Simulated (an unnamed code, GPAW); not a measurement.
## Optical response of a layer of GeSe2 (model structure)

Aim: how much light one layer of GeSe2 (model structure) absorbs, and at which energies. The structure is a model built here, which may or may not match a known phase. The cell is first relaxed with the unnamed code.

Method: DFT, RPBE, plane-wave PAW (GPAW data sets), scalar-relativistic, RPA, optical limit, in GPAW 26.7.0.

Most raw output is cut from this account.

### Step 1. The starting structure

The cell holds 3 atoms: 2 Se and 1 Ge. Its edges and angles: a = 3.773 Å, b = 3.773 Å, c = 29.880 Å, α = 90.0°, β = 90.0°, γ = 90.0°. All S replaced by Se in a single layer of GeS2. Vacuum lies along c. The height across the vacuum is the one that the program set for its solve, not the one typed.

### Step 2. Relaxation

Spectra hang on bond lengths, so the cell is first brought to its minimum.

This step: DFT, RPBE, plane-wave PAW, default files, scalar-relativistic, relaxation (unnamed code).

The input, input.yaml:

```yaml
crystal:
  lattice:
    - [3.77267815, 0.0, 0.0]
    - [0.0, 3.77267815, 0.0]
    - [0.0, 0.0, 18.80997154]
  atoms:
    - { symbol: Se, position: [0.0, 0.0, 0.58080497] }
    - { symbol: Se, position: [0.5, 0.5, 0.41919503] }
    - { symbol: Ge, position: [0.0, 0.5, 0.5] }
  periodic: [true, true, false]
kpoints:
  mp_grid: { grid: [6, 6, 1] }
scf:
  occupations: { method: fermi_dirac, width: 0.05 }
hamiltonian:
  xc: rpbe
output:
  forces: true
  stress: true
  write_density: true
  write_potential: true
  elf: true
  volumetric_format: npy
relax:
  f_tol: 0.02
  max_steps: 50
  cell: {}
```

Launch:

```sh
$ dft run input.yaml --threads 1 --pin off --max-ram 4096MiB --backend cpu --events-out ev --progress --plain --runs-dir out
```

The job ended after 35 s (1 thread of Arm Neoverse V2, shared host; peak memory 0.52 GiB).

With the open boundary the program solves in a cell lengthened to 29.9 Å along the normal; volumes below are of that cell.

Step by step:

```csv
step,energy less that of the first step (eV),largest force component (eV/Å),volume (Å³)
1,0.0000,0.1368,425.28
2,-0.0010,0.0934,422.74
3,-0.0018,0.0003,423.85
4*,-0.0018,0.0002,423.85
```

Relaxation steps marked * repeat the geometry before them on a plane-wave basis chosen anew for their cell, so energy and pressure can jump there.

Forces are held to the 8 operations that the run works with; a distortion that breaks them can't arise in this run.

```csv
cell as run,before,after,change
a (Å),3.773,3.766,-0.2 %
b (Å),3.773,3.766,-0.2 %
```

The atoms that moved most (Å, along periodic axes as changes of fractional coordinates times the final cell, across vacuum about the mean position):

```csv
atom,dx,dy,dz,length
Se2,0.000,0.000,-0.014,0.014
Se1,0.000,0.000,0.014,0.014
```

Final coordinates:

```
Se Ge
1.0
     3.76632    0.00000    0.00000
     0.00000    3.76632    0.00000
     0.00000    0.00000   29.87976
Se Ge
2 1
Direct
  0.00000 0.00000 0.36609
  0.50000 0.50000 0.26343
  0.00000 0.50000 0.31476
```

The relaxation ends with a largest force component of 1.9e-4 eV/Å.

### Step 3. Ground state

First the ground state: is it a metal or has it a gap?

This step: DFT, RPBE, plane-wave PAW (GPAW data sets), scalar-relativistic, ground state (GPAW 26.7.0).

The cell differs from the one that the last finished run ended in (c 29.880 → 18.810 Å).

The input, gs.py:

```python
from ase import Atoms
from ase.dft.bandgap import bandgap
from gpaw import GPAW, PW, FermiDirac

atoms = Atoms(['Se', 'Se', 'Ge'],
              cell=[[3.766318010100, 0.000000000000, 0.000000000000],
                    [0.000000000000, 3.766318010100, 0.000000000000],
                    [0.000000000000, 0.000000000000, 18.809971540000]],
              scaled_positions=[[1.000000000000, 1.000000000000, 0.581540236700],
                                [0.500000000000, 0.500000000000, 0.418459763300],
                                [1.000000000000, 0.500000000000, 0.500000000000]],
              pbc=[True, True, False])
atoms.calc = GPAW(mode=PW(400), xc='RPBE', kpts={'size': (6, 6, 1), 'gamma': True},
                  occupations=FermiDirac(0.05), maxiter=150, txt='gs.txt')
print('energy (eV)', atoms.get_potential_energy())
print('Fermi level (eV)', atoms.calc.get_fermi_level())
print('valence electrons', atoms.calc.get_number_of_electrons())
print('gap (eV)', bandgap(atoms.calc, output=None)[0])
print('direct gap (eV)', bandgap(atoms.calc, direct=True, output=None)[0])
atoms.calc.write('gs.gpw')
```

Launch:

```sh
$ OMP_NUM_THREADS=1 python gs.py
```

Numbers from this step:

```
energy                 : -11.30 eV
Fermi energy           : -1.850 eV
gap on the k-mesh      : 0.5731 eV
direct gap on the mesh : 0.8187 eV
electrons              : 16
```

There is a gap, 0.57 eV on this mesh (points off the mesh can give less), so no carriers' term is needed.

### Step 4. Bands for the response

The response needs many more empty bands than the density does.

This step: DFT, RPBE, plane-wave PAW (GPAW data sets), scalar-relativistic, bands at fixed density (GPAW 26.7.0).

The input, nscf.py:

```python
from ase.dft.bandgap import bandgap
from gpaw import GPAW, FermiDirac

calc = GPAW('gs.gpw').fixed_density(kpts={'size': (18, 18, 1), 'gamma': True}, nbands=56, convergence={'bands': 50},
                                    occupations=FermiDirac(0.001), txt='nscf.txt')
print('gap (eV)', bandgap(calc, output=None)[0])
print('direct gap (eV)', bandgap(calc, direct=True, output=None)[0])
print('top band over the Fermi level (eV)', min(calc.get_eigenvalues(kpt=k)[49] for k in range(len(calc.get_ibz_k_points()))) - calc.get_fermi_level())
calc.write('full.gpw', mode='all')
```

Launch:

```sh
$ OMP_NUM_THREADS=1 python nscf.py
```

### Step 5. Dielectric function, RPA

Transitions between filled and empty bands, summed over the zone, give the optical response, so mesh, band count and broadening shape it.

The induced potential is part of this response.

This step: DFT, RPBE, plane-wave PAW (GPAW data sets), scalar-relativistic, RPA, optical limit (GPAW 26.7.0).

The input, df.py:

```python
from gpaw.response.df import DielectricFunction

df = DielectricFunction('full.gpw', frequencies={'type': 'nonlinear', 'domega0': 0.03, 'omega2': 8},
                        ecut=30,
                        eta=0.1,
                        nbands=50,
                        truncation='2D',
                        txt='df.txt')
for direction in ['x', 'z']:
    df.get_polarizability(xc='RPA', direction=direction, filename=f'df_{direction}.csv')
```

Launch:

```sh
$ OMP_NUM_THREADS=1 python df.py
```

Read-outs, printed or worked out from the files:

| Item | Value |
| --- | --- |
| static polarisability along x | 2.899 Å |
| strongest absorbance peak | 4.684 eV |
| peak absorbance | 15.01 % |

Some rows of df_x.csv (energy; Re and Im without local fields; Re and Im with them):

```text
0.000000, 3.360087, -0.000000, 2.899500, -0.000000
0.460735, 3.464654, 0.054132, 2.994633, 0.049363
0.943989, 3.946695, 0.670574, 3.443208, 0.610944
1.451455, 2.845024, 0.649074, 2.373018, 0.655055
1.984998, 3.549554, 0.271389, 2.974426, 0.236777
2.546682, 4.415266, 0.621045, 3.720788, 0.493993
3.138794, 6.345707, 1.513407, 5.383650, 1.259925
3.763875, 1.858139, 5.745417, 1.264069, 5.196435
4.424758, 1.639214, 5.861865, 2.113030, 3.803639
5.124608, -0.141199, 2.348919, -0.668689, 1.992601
5.866977, 0.097935, 1.644684, -0.426826, 1.483662
6.655862, 0.289228, 2.426464, 0.116346, 1.804573
7.495775, -0.532463, 2.962795, -0.315450, 2.207927
8.391833, -1.507277, 1.991169, -1.039003, 1.882218
9.349861, -1.243645, 1.483122, -0.831690, 1.266286
10.376517, -0.889090, 1.051469, -0.677548, 0.825664
11.479449, -0.948585, 0.886671, -0.732779, 0.721106
12.667487, -1.028968, 0.435966, -0.696848, 0.615662
13.950874, -0.717475, 0.377405, -0.508369, 0.389864
```

The absorbance of the free sheet, E ∥ x has structure finer than the step of the table below, so its rows give means over 0.5 eV, whole bins alone (the curve runs from 0 to 15.0 eV). Peaks (eV: height): 3.64: 13.6, 4.70: 15.0, 5.61: 8.43, 6.33: 9.30, 8.27: 10.1, 10.95: 6.93.

Values under the direct gap are tails of Lorentzian lines. Absorbance of the free sheet, E ∥ x against photon energy; means over each step:

```csv
photon energy (eV),"absorbance of the free sheet, E ∥ x (%)"
0.5,0.0251
1.0,0.505
1.5,0.468
2.0,0.304
2.5,0.724
3.0,1.91
3.5,9.83
4.0,10.0
4.5,11.3
5.0,8.56
5.5,7.27
6.0,5.76
6.5,7.83
7.0,8.37
7.5,9.29
8.0,9.60
8.5,8.28
9.0,7.68
9.5,7.05
10.0,6.20
10.5,5.28
11.0,6.26
11.5,4.97
12.0,4.68
12.5,4.85
13.0,3.80
13.5,3.22
14.0,3.34
14.5,3.39
```

The Im polarisability per area has structure finer than the step of the table below, so its rows give means over 0.5 eV, whole bins alone (the curve runs from 0 to 15.0 eV). Peaks (eV: height): E ∥ x 1.14: 1.20, 3.64: 6.83, 4.65: 5.94, 6.33: 2.55; E ∥ z 13.86: 0.481, 14.68: 0.470.

Values under the direct gap are tails of Lorentzian lines. Im polarisability per area against photon energy; means over each step:

```csv
photon energy (eV),E ∥ x (Å),E ∥ z (Å)
0.5,0.0681,2.5e-4
1.0,0.749,5.9e-4
1.5,0.515,0.00125
2.0,0.238,0.00229
2.5,0.451,0.00490
3.0,1.01,0.0138
3.5,4.92,0.0162
4.0,4.41,0.0189
4.5,4.48,0.0192
5.0,3.01,0.0326
5.5,2.24,0.0429
6.0,1.60,0.0410
6.5,2.06,0.0636
7.0,2.05,0.0778
7.5,2.15,0.0728
8.0,2.09,0.0711
8.5,1.68,0.0929
9.0,1.45,0.119
9.5,1.26,0.144
10.0,1.04,0.151
10.5,0.834,0.148
11.0,0.956,0.166
11.5,0.716,0.173
12.0,0.643,0.204
12.5,0.641,0.278
13.0,0.479,0.277
13.5,0.388,0.344
14.0,0.388,0.454
14.5,0.380,0.432
```

The Re polarisability per area by photon energy:

```csv
photon energy (eV),E ∥ x (Å),E ∥ z (Å)
0.0,2.90,0.376
0.5,3.01,0.377
1.0,3.39,0.379
1.5,2.33,0.382
2.0,2.99,0.387
2.5,3.66,0.395
3.0,4.69,0.399
3.5,5.80,0.401
4.0,1.35,0.408
4.5,2.08,0.416
5.0,-1.56,0.439
5.5,0.0870,0.428
6.0,0.130,0.431
6.5,-0.182,0.465
7.0,0.171,0.451
7.5,-0.320,0.451
8.0,-0.484,0.476
8.5,-1.03,0.498
9.0,-0.722,0.499
9.5,-0.812,0.514
10.0,-0.905,0.479
10.5,-0.682,0.528
11.0,-0.745,0.541
11.5,-0.732,0.545
12.0,-0.647,0.606
12.5,-0.658,0.615
13.0,-0.697,0.614
13.5,-0.563,0.679
14.0,-0.500,0.598
14.5,-0.462,0.637
```

### Step 6. Results

```
static polarisability along x : 2.90 Å
strongest absorbance peak     : 4.68 eV
peak absorbance               : 15.0 %
```

What this shows: At this level (RPBE, RPA) the GeSe2 sheet has a static in-plane polarisability of 2.90 Å and absorbs 0.4 % of green light at normal incidence. In the base run the highest peak of the absorbance is 15.0 % of normally incident light, at 4.68 eV (E ∥ x, up to 15 eV). On the mesh the gap is 0.57 eV and the least direct gap 0.82 eV, so on this mesh the band edges lie at different points. Excitons and phonon-assisted transitions are missing; RPBE gaps are as a rule too small, which pulls the onset down and the polarisability up. The sum runs over mesh points, so small or evenly spaced maxima can still be ripples of the mesh. GPAW gives the polarisability directly, with the Coulomb interaction cut off across the sheet. Besides steps told in other documents, this task had 1 step that the program refused or didn't finish; those not told in a step above aren't shown.

[Machine, clock and banner lines and Python warnings are left out of the logs.]

[Logs are printed without paths, hosts, clocks, repeated set-up lines and the standing remarks that a program may print on its own settings, such as how far it seeks lower states.]

[Hosts, paths, dates, database ids (printed as entryN), source tags and the programs' standing remarks are cut or masked in the printed files.]
